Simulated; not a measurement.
## SnPHO3 (Cc): the gap under strain at three levels

Does the cheap functional get the change of gap under strain right for SnPHO3 (Cc)?

Program: an electronic-structure code. Level of theory: a semilocal functional, HSE06 and G0W0, plane waves, PAW. Results are calculated unless marked as measured.

Most raw output is cut from this account.

### Step 1. Starting point

Symmetry: Cc, No. 9, monoclinic system. Conventional cell: a = 7.076 Å, b = 12.347 Å, c = 4.682 Å, α = 90.00°, β = 120.93°, γ = 90.00°. Nearest to Sn lie 3 O at 2.12 to 2.19 Å. Nearest to H lie 1 P at 1.24 Å. P has 1 H at 1.24 Å and 3 O at 1.52 to 1.53 Å nearest. O has 1 P at 1.52 Å and 1 Sn at 2.19 Å nearest. Nearest to O lie 1 P at 1.53 Å and 1 H at 2.11 Å and 1 Sn at 2.12 Å. Nearest to O lie 1 P at 1.52 Å and 1 Sn at 2.15 Å. Farther neighbours and most contacts between anions are not listed.

The start is a cell from the Crystallography Open Database.

### Step 2. Unstrained: relaxing the ions

A relaxation at this level of theory: leftover forces would pass straight into the levels.

This step: DFT, PBE, plane waves, PAW; PAW set soft_1.

input.yaml reads:

```yaml
crystal:
  lattice:
    - [3.53785, -6.1734, 0.0]
    - [3.53785, 6.1734, 0.0]
    - [-2.4064519505, 0.0, 4.0161146174]
  atoms:
    - { symbol: Sn, position: [0.026838, 0.756082, 0.92827] }
    - { symbol: Sn, position: [0.756082, 0.026838, 0.42827] }
    - { symbol: H, position: [0.4331, 0.2763, 0.9096] }
    - { symbol: H, position: [0.2763, 0.4331, 0.4096] }
    - { symbol: P, position: [0.64276, 0.36444, 0.1078] }
    - { symbol: P, position: [0.36444, 0.64276, 0.6078] }
    - { symbol: O, position: [0.7543, 0.5957, 0.4172] }
    - { symbol: O, position: [0.5957, 0.7543, 0.9172] }
    - { symbol: O, position: [0.5821, 0.1453, 0.1731] }
    - { symbol: O, position: [0.1453, 0.5821, 0.6731] }
    - { symbol: O, position: [0.7951, 0.4087, 0.9209] }
    - { symbol: O, position: [0.4087, 0.7951, 0.4209] }
kpoints:
  mp_grid: { grid: [4, 4, 6] }
hamiltonian:
  xc: pbe
  pseudopotentials: { kind: paw, paw: { folder: soft_1 } }
scf:
  occupations: { method: fermi_dirac, width: 0.02 }
relax:
  f_tol: 0.02
  max_steps: 60
```

On the command line:

```console
$ dft run input.yaml --threads 2 --pin off --max-ram 92160MiB --backend cuda --events-out ev --progress --plain --runs-dir out --devices 1 --max-vram 13GiB
```

It took 27 s on 1 × NVIDIA H100 80GB HBM3 (shared by 6 runs) with 2 threads of AMD EPYC 7R13 (Zen 3), shared host; peak memory 0.98 GiB.

The steps of the relaxation:

```tsv
step	energy less that of the first step (eV)	largest force component (eV/Å)
1	0.0000	3.9783
2	-0.8045	1.6973
3	-1.0479	0.3243
4	-1.0562	0.1323
5	-1.0522	0.2365
6	-1.0618	0.0483
7	-1.0627	0.0383
8	-1.0630	0.0152
```

Relaxation step 5 was tried and not accepted.

The run keeps the 2 symmetry operations that it works with, so distortions that break them were not tested.

The atoms that moved most (Å):

```tsv
atom	dx	dy	dz	length
H3	0.049	0.285	-0.051	0.294
H4	0.049	-0.285	-0.051	0.294
O10	-0.068	-0.088	0.004	0.112
O9	-0.068	0.088	0.004	0.112
O8	0.065	-0.018	0.007	0.068
O7	0.065	0.018	0.007	0.068
Sn2	0.002	0.039	0.052	0.065
Sn1	0.002	-0.039	0.052	0.065
```

### Step 3. Unstrained: relaxing the ions

input.yaml reads:

```yaml
crystal:
  lattice:
    - [3.53785, -6.1734, 0.0]
    - [3.53785, 6.1734, 0.0]
    - [-2.4064519505, 0.0, 4.0161146174]
  atoms:
    - { symbol: Sn, position: [0.0346348397, 0.7576168482, 0.9413116492] }
    - { symbol: Sn, position: [0.7576168482, 0.0346348397, 0.4413116492] }
    - { symbol: H, position: [0.4125363365, 0.3019608886, 0.896928282] }
    - { symbol: H, position: [0.3019608886, 0.4125363365, 0.396928282] }
    - { symbol: P, position: [0.6386177545, 0.3656956079, 0.108934328] }
    - { symbol: P, position: [0.3656956079, 0.6386177545, 0.608934328] }
    - { symbol: O, position: [0.762687513, 0.6070401173, 0.4190579079] }
    - { symbol: O, position: [0.6070401173, 0.762687513, 0.9190579079] }
    - { symbol: O, position: [0.5656347291, 0.1431609431, 0.173991049] }
    - { symbol: O, position: [0.1431609431, 0.5656347291, 0.673991049] }
    - { symbol: O, position: [0.7922713772, 0.3988630448, 0.916646784] }
    - { symbol: O, position: [0.3988630448, 0.7922713772, 0.416646784] }
kpoints:
  mp_grid: { grid: [4, 4, 6] }
hamiltonian:
  xc: pbe
  pseudopotentials: { kind: paw, paw: { folder: soft_1 } }
scf:
  occupations: { method: fermi_dirac, width: 0.02 }
relax:
  f_tol: 0.01
```

It took 18 s on 1 × NVIDIA H100 80GB HBM3 (shared by 6 runs) with 2 threads; peak memory 0.98 GiB; 24 s of CPU time.

No atom moved by 0.005 Å in the relaxation.

### Step 4. Unstrained: PBE

input.yaml reads:

```yaml
crystal:
  lattice:
    - [3.53785, -6.1734, 0.0]
    - [3.53785, 6.1734, 0.0]
    - [-2.4064519505, 0.0, 4.0161146174]
  atoms:
    - { symbol: Sn, position: [0.034457787, 0.7578180679, 0.9413356354] }
    - { symbol: Sn, position: [0.7578180679, 0.034457787, 0.4413356354] }
    - { symbol: H, position: [0.4126314221, 0.3019055754, 0.8971543145] }
    - { symbol: H, position: [0.3019055754, 0.4126314221, 0.3971543145] }
    - { symbol: P, position: [0.6387356942, 0.3655891476, 0.1089279318] }
    - { symbol: P, position: [0.3655891476, 0.6387356942, 0.6089279318] }
    - { symbol: O, position: [0.7627878949, 0.6068206871, 0.4193320983] }
    - { symbol: O, position: [0.6068206871, 0.7627878949, 0.9193320983] }
    - { symbol: O, position: [0.565741676, 0.1428969581, 0.1735653793] }
    - { symbol: O, position: [0.1428969581, 0.565741676, 0.6735653793] }
    - { symbol: O, position: [0.7922946565, 0.3990404331, 0.9165546407] }
    - { symbol: O, position: [0.3990404331, 0.7922946565, 0.4165546407] }
kpoints:
  mp_grid: { grid: [4, 4, 6] }
  band_path:
    path:
      - [0.0, 0.0, 0.0]
      - [0.0, 0.0, -0.5]
      - [-0.48091929, 0.48091929, -0.5]
      - [0.48091929, 0.51908071, -0.5]
      - [0.5, 0.5, -0.5]
      - [-0.5, 0.5, 0.0]
      - [0.0, 0.5, -0.5]
      - [0.0, 0.5, 0.0]
      - [0.1, 0.1, -0.1]
      - [0.0, 0.0, -0.45]
    npoints: 1
hamiltonian:
  xc: pbe
  pseudopotentials: { kind: paw, paw: { folder: soft_1 } }
scf:
  occupations: { method: fermi_dirac, width: 0.02 }
  n_extra_bands: 8
output:
  eigenvalues: true
  forces: true
  stress: true
```

The job ended after 8.8 s (1 × NVIDIA H100 80GB HBM3 (shared by 6 runs) with 2 threads; peak memory 0.97 GiB).

Numbers from this step:

```
pressure             : 1.830 GPa
gap                  : 3.572 eV
valence top at       : k = (0.100, 0.100, -0.100)
conduction bottom at : k = (0.000, 0.000, -0.450)
least direct gap     : 3.773 eV
```

The gap is indirect, with the least direct gap 0.20 eV higher.

### Step 5. Unstrained: G0W0

Now the one-shot GW correction: screening in the RPA, then the self-energy of the levels asked for. This step takes PAW set soft_1 files.

This step: G0W0 on PBE, plane waves, PAW; PAW set soft_1.

input.yaml, the sections that differ from step 4:

```yaml
kpoints:
  mp_grid: { grid: [2, 2, 4] }
scf:
  occupations: { method: fixed }
gw:
  n_empty_bands: 659
  ecut_chi: 140
  qp_bands: [v4, c4]
  qp_kpoints: band_edges
  screening: { model: contour_deformation }
# crystal, hamiltonian: as in step 4
# output: removed
```

The job ended after 24 s (1 × NVIDIA H100 80GB HBM3 (shared by 6 runs) with 2 threads; peak memory 2 GiB; 31 s of CPU time).

Numbers from this step:

* bands summed: 697
* RPA ε∞ on this mesh (eigenvalues): 3.271, 3.396, 3.442
* plane waves in the screening matrix: 659
* q-points in the mesh: 16
* G0W0 gap on the mesh: 5.265 eV
* k of the valence top: 0, 0, 0
* k of the conduction bottom: 0, 0, -0.5
* starting gap on the mesh: 3.594 eV
* Z at the valence top: 0.7891
* Z at the conduction bottom: 0.8186
* least direct G0W0 gap on the computed points: 5.518 eV

The gap on the mesh goes from 3.59 eV to 5.26 eV, a correction of +1.67 eV. Between the two edge states, bare exchange in place of the xc potential would open the gap by 6.96 eV, and correlation takes back 5.29 eV. The start differs from the 3.57 eV found before because this mesh misses an edge.

### Step 6. Unstrained: HSE06

The screened hybrid is the usual rung above semilocal functionals: a quarter of exact exchange, cut off beyond a few ångström.

This step: DFT, HSE06, plane waves, PAW; PAW set soft_1.

Edit input.yaml of step 5 so:

```diff
@@ -20,4 +20,17 @@
   mp_grid: { grid: [2, 2, 4] }
+  band_path:
+    path:
+      - [0.0, 0.0, 0.0]
+      - [0.0, 0.0, -0.5]
+      - [-0.48091929, 0.48091929, -0.5]
+      - [0.48091929, 0.51908071, -0.5]
+      - [0.5, 0.5, -0.5]
+      - [-0.5, 0.5, 0.0]
+      - [0.0, 0.5, -0.5]
+      - [0.0, 0.5, 0.0]
+      - [0.1, 0.1, -0.1]
+      - [0.0, 0.0, -0.45]
+    npoints: 1
 hamiltonian:
-  xc: pbe
+  xc: hse06
   pseudopotentials: { kind: paw, paw: { folder: soft_1 } }
@@ -25,7 +38,8 @@
   occupations: { method: fixed }
-gw:
-  n_empty_bands: 659
-  ecut_chi: 140
-  qp_bands: [v4, c4]
-  qp_kpoints: band_edges
-  screening: { model: contour_deformation }
+  n_extra_bands: 8
+output:
+  eigenvalues: true
+  write_density: true
+  write_potential: true
+  elf: true
+  volumetric_format: npy
```

Elapsed: 36 s, on 1 × NVIDIA H100 80GB HBM3 (shared by 6 runs) with 2 threads; peak memory 1.3 GiB.

Numbers from this step:

```yaml
gap: 4.535 eV
valence_top_at: Γ
conduction_bottom_at: k = (0.000, 0.000, -0.450)
least_direct_gap: 4.787 eV
```

The gap stands +0.96 eV against PBE.

### Step 7. Hydrostatic -1.5 %: relaxing the ions

This step: DFT, PBE, plane waves, PAW; PAW set soft_1.

The cell differs from the one that the last finished run ended in (a 7.115 → 7.009 Å, b 7.115 → 7.009 Å, c 4.682 → 4.612 Å).

input.yaml reads:

```yaml
crystal:
  lattice:
    - [3.48478225, -6.080799, 0.0]
    - [3.48478225, 6.080799, 0.0]
    - [-2.3703551712, 0.0, 3.9558728981]
  atoms:
    - { symbol: Sn, position: [0.034457787, 0.7578180679, 0.9413356354] }
    - { symbol: Sn, position: [0.7578180679, 0.034457787, 0.4413356354] }
    - { symbol: H, position: [0.4126314221, 0.3019055754, 0.8971543145] }
    - { symbol: H, position: [0.3019055754, 0.4126314221, 0.3971543145] }
    - { symbol: P, position: [0.6387356942, 0.3655891476, 0.1089279318] }
    - { symbol: P, position: [0.3655891476, 0.6387356942, 0.6089279318] }
    - { symbol: O, position: [0.7627878949, 0.6068206871, 0.4193320983] }
    - { symbol: O, position: [0.6068206871, 0.7627878949, 0.9193320983] }
    - { symbol: O, position: [0.565741676, 0.1428969581, 0.1735653793] }
    - { symbol: O, position: [0.1428969581, 0.565741676, 0.6735653793] }
    - { symbol: O, position: [0.7922946565, 0.3990404331, 0.9165546407] }
    - { symbol: O, position: [0.3990404331, 0.7922946565, 0.4165546407] }
kpoints:
  mp_grid: { grid: [4, 4, 6] }
hamiltonian:
  xc: pbe
  pseudopotentials: { kind: paw, paw: { folder: soft_1 } }
scf:
  occupations: { method: fermi_dirac, width: 0.02 }
relax:
  f_tol: 0.01
```

Run time: 30 s. Hardware: 1 × NVIDIA H100 80GB HBM3 (shared by 6 runs) with 2 threads; peak memory 0.98 GiB.

Step by step:

```tsv
step	energy less that of the first step (eV)	largest force component (eV/Å)
1	0.0000	0.7383
2	-0.0773	0.4928
3	-0.1022	0.0958
4	-0.1050	0.0676
5	-0.1063	0.0553
6	-0.1063	0.0445
7	-0.1065	0.0089
8	-0.1065	0.0089
```

The run keeps the 2 symmetry operations that it works with, so distortions that break them were not tested.

The atoms that moved most (Å):

```tsv
atom	dx	dy	dz	length
Sn2	0.027	-0.020	0.046	0.057
Sn1	0.027	0.020	0.046	0.057
H4	-0.017	-0.025	-0.029	0.041
H3	-0.017	0.025	-0.029	0.041
O8	0.014	-0.029	0.001	0.032
O7	0.014	0.029	0.001	0.032
O9	-0.022	0.005	0.001	0.023
O10	-0.022	-0.005	0.001	0.023
```

### Step 8. Hydrostatic -1.5 %: PBE

input.yaml reads:

```yaml
crystal:
  lattice:
    - [3.48478225, -6.080799, 0.0]
    - [3.48478225, 6.080799, 0.0]
    - [-2.3703551712, 0.0, 3.9558728981]
  atoms:
    - { symbol: Sn, position: [0.0406051991, 0.7672293797, 0.9530248227] }
    - { symbol: Sn, position: [0.7672293797, 0.0406051991, 0.4530248227] }
    - { symbol: H, position: [0.4057167766, 0.2990692978, 0.8899163407] }
    - { symbol: H, position: [0.2990692978, 0.4057167766, 0.3899163407] }
    - { symbol: P, position: [0.6357572339, 0.3653011739, 0.1067475633] }
    - { symbol: P, position: [0.3653011739, 0.6357572339, 0.6067475633] }
    - { symbol: O, position: [0.7624552646, 0.6112370626, 0.4196043117] }
    - { symbol: O, position: [0.6112370626, 0.7624552646, 0.9196043117] }
    - { symbol: O, position: [0.5622960998, 0.1402147805, 0.1739164318] }
    - { symbol: O, position: [0.1402147805, 0.5622960998, 0.6739164318] }
    - { symbol: O, position: [0.7927502418, 0.3980874896, 0.9136605298] }
    - { symbol: O, position: [0.3980874896, 0.7927502418, 0.4136605298] }
kpoints:
  mp_grid: { grid: [4, 4, 6] }
  band_path:
    path:
      - [0.0, 0.0, 0.0]
      - [0.0, 0.0, -0.5]
      - [-0.48091929, 0.48091929, -0.5]
      - [0.48091929, 0.51908071, -0.5]
      - [0.5, 0.5, -0.5]
      - [-0.5, 0.5, 0.0]
      - [0.0, 0.5, -0.5]
      - [0.0, 0.5, 0.0]
      - [0.1, 0.1, -0.1]
      - [0.0, 0.0, -0.45]
    npoints: 1
hamiltonian:
  xc: pbe
  pseudopotentials: { kind: paw, paw: { folder: soft_1 } }
scf:
  occupations: { method: fermi_dirac, width: 0.02 }
  n_extra_bands: 8
output:
  eigenvalues: true
  forces: true
  stress: true
```

It took 13 s on 1 × NVIDIA H100 80GB HBM3 (shared by 6 runs) with 2 threads; peak memory 0.97 GiB; 18 s of CPU time.

Numbers from this step:

```yaml
pressure: 3.050 GPa
gap: 3.427 eV
valence_top_at: k = (0.100, 0.100, -0.100)
conduction_bottom_at: k = (0.000, 0.000, -0.450)
least_direct_gap: 3.687 eV
```

The gap is indirect, with the least direct gap 0.26 eV higher.

### Step 9. Hydrostatic -1.5 %: G0W0

This step: G0W0 on PBE, plane waves, PAW; PAW set soft_1.

input.yaml, the sections that differ from step 8:

```yaml
kpoints:
  mp_grid: { grid: [2, 2, 4] }
scf:
  occupations: { method: fixed }
gw:
  n_empty_bands: 659
  ecut_chi: 140
  qp_bands: [v4, c4]
  qp_kpoints: band_edges
  screening: { model: contour_deformation }
# crystal, hamiltonian: as in step 8
# output: removed
```

Run time: 34 s. Hardware: 1 × NVIDIA H100 80GB HBM3 (shared by 6 runs) with 2 threads; peak memory 2 GiB; 52 s of CPU time.

This step gave:

```
bands summed                                 : 697
RPA ε∞ on this mesh (eigenvalues)            : 3.432, 3.578, 3.599
plane waves in the screening matrix          : 629
G0W0 gap on the mesh                         : 5.043 eV
k of the valence top                         : 0, 0, 0
k of the conduction bottom                   : 0, 0, -0.5
starting gap on the mesh                     : 3.436 eV
least direct G0W0 gap on the computed points : 5.378 eV
```

The gap on the mesh goes from 3.44 eV to 5.04 eV, a correction of +1.61 eV. Between the two edge states, bare exchange in place of the xc potential would open the gap by 6.89 eV, and correlation takes back 5.29 eV.

### Step 10. Hydrostatic -1.5 %: HSE06

This step: DFT, HSE06, plane waves, PAW; PAW set soft_1.

Edit input.yaml of step 9 so:

```diff
@@ -20,4 +20,17 @@
   mp_grid: { grid: [2, 2, 4] }
+  band_path:
+    path:
+      - [0.0, 0.0, 0.0]
+      - [0.0, 0.0, -0.5]
+      - [-0.48091929, 0.48091929, -0.5]
+      - [0.48091929, 0.51908071, -0.5]
+      - [0.5, 0.5, -0.5]
+      - [-0.5, 0.5, 0.0]
+      - [0.0, 0.5, -0.5]
+      - [0.0, 0.5, 0.0]
+      - [0.1, 0.1, -0.1]
+      - [0.0, 0.0, -0.45]
+    npoints: 1
 hamiltonian:
-  xc: pbe
+  xc: hse06
   pseudopotentials: { kind: paw, paw: { folder: soft_1 } }
@@ -25,7 +38,4 @@
   occupations: { method: fixed }
-gw:
-  n_empty_bands: 659
-  ecut_chi: 140
-  qp_bands: [v4, c4]
-  qp_kpoints: band_edges
-  screening: { model: contour_deformation }
+  n_extra_bands: 8
+output:
+  eigenvalues: true
```

Wall time 30 s (1 × NVIDIA H100 80GB HBM3 (shared by 6 runs) with 2 threads); peak memory 1.3 GiB; 41 s of CPU time.

Numbers from this step:

| Item | Value |
| --- | --- |
| gap | 4.369 eV |
| valence top at | Γ |
| conduction bottom at | A |
| least direct gap | 4.689 eV |

The gap stands +0.94 eV against PBE.

### Step 11. Hydrostatic +4.0 %: relaxing the ions

This step: DFT, PBE, plane waves, PAW; PAW set soft_1.

The cell differs from the one that the last finished run ended in (a 7.009 → 7.400 Å, b 7.009 → 7.400 Å, c 4.612 → 4.869 Å).

input.yaml reads:

```yaml
crystal:
  lattice:
    - [3.679364, -6.420336, 0.0]
    - [3.679364, 6.420336, 0.0]
    - [-2.5027100285, 0.0, 4.1767592021]
  atoms:
    - { symbol: Sn, position: [0.034457787, 0.7578180679, 0.9413356354] }
    - { symbol: Sn, position: [0.7578180679, 0.034457787, 0.4413356354] }
    - { symbol: H, position: [0.4126314221, 0.3019055754, 0.8971543145] }
    - { symbol: H, position: [0.3019055754, 0.4126314221, 0.3971543145] }
    - { symbol: P, position: [0.6387356942, 0.3655891476, 0.1089279318] }
    - { symbol: P, position: [0.3655891476, 0.6387356942, 0.6089279318] }
    - { symbol: O, position: [0.7627878949, 0.6068206871, 0.4193320983] }
    - { symbol: O, position: [0.6068206871, 0.7627878949, 0.9193320983] }
    - { symbol: O, position: [0.565741676, 0.1428969581, 0.1735653793] }
    - { symbol: O, position: [0.1428969581, 0.565741676, 0.6735653793] }
    - { symbol: O, position: [0.7922946565, 0.3990404331, 0.9165546407] }
    - { symbol: O, position: [0.3990404331, 0.7922946565, 0.4165546407] }
kpoints:
  mp_grid: { grid: [4, 4, 6] }
hamiltonian:
  xc: pbe
  pseudopotentials: { kind: paw, paw: { folder: soft_1 } }
scf:
  occupations: { method: fermi_dirac, width: 0.02 }
relax:
  f_tol: 0.01
```

Elapsed: 35 s, on 1 × NVIDIA H100 80GB HBM3 (shared by 6 runs) with 2 threads; peak memory 0.99 GiB.

The steps of the relaxation:

```tsv
step	energy less that of the first step (eV)	largest force component (eV/Å)
1	0.0000	1.5173
2	-0.4451	1.1792
3	-0.5943	0.6261
4	-0.6420	0.1623
5	-0.6454	0.1260
6	-0.6487	0.0420
7	-0.6491	0.0368
8	-0.6491	0.0296
9	-0.6491	0.0367
10	-0.6491	0.0295
11	-0.6492	0.0047
```

Relaxation steps 8, 10 were tried and not accepted.

Forces are held to the 2 operations that the run works with; a distortion that breaks them can't arise in this run.

The atoms that moved most (Å):

```tsv
atom	dx	dy	dz	length
Sn2	-0.070	0.061	-0.111	0.145
Sn1	-0.070	-0.061	-0.111	0.145
H4	0.047	0.067	0.077	0.112
H3	0.047	-0.067	0.077	0.112
O8	-0.036	0.098	-0.002	0.105
O7	-0.036	-0.098	-0.002	0.105
O9	0.059	-0.018	-0.013	0.063
O10	0.059	0.018	-0.013	0.063
```

(Part 1 of 3 ends here.)

[Paths, hosts, dates, memory and timing lines, banners, echoed tables and standing remarks are left out of the program output.]

[Logs are printed without paths, hosts, clocks, repeated set-up lines and the standing remarks that a program may print on its own settings, such as how far it seeks lower states.]

[Runs of the session that timed out or met a known fault of the program may be left out.]

[Cells called generated may have been cut or substituted from an entry of the Crystallography Open Database or the Materials Project.]

[Hosts, paths, dates, database ids (printed as entryN), source tags and the programs' standing remarks are cut or masked in the printed files.]
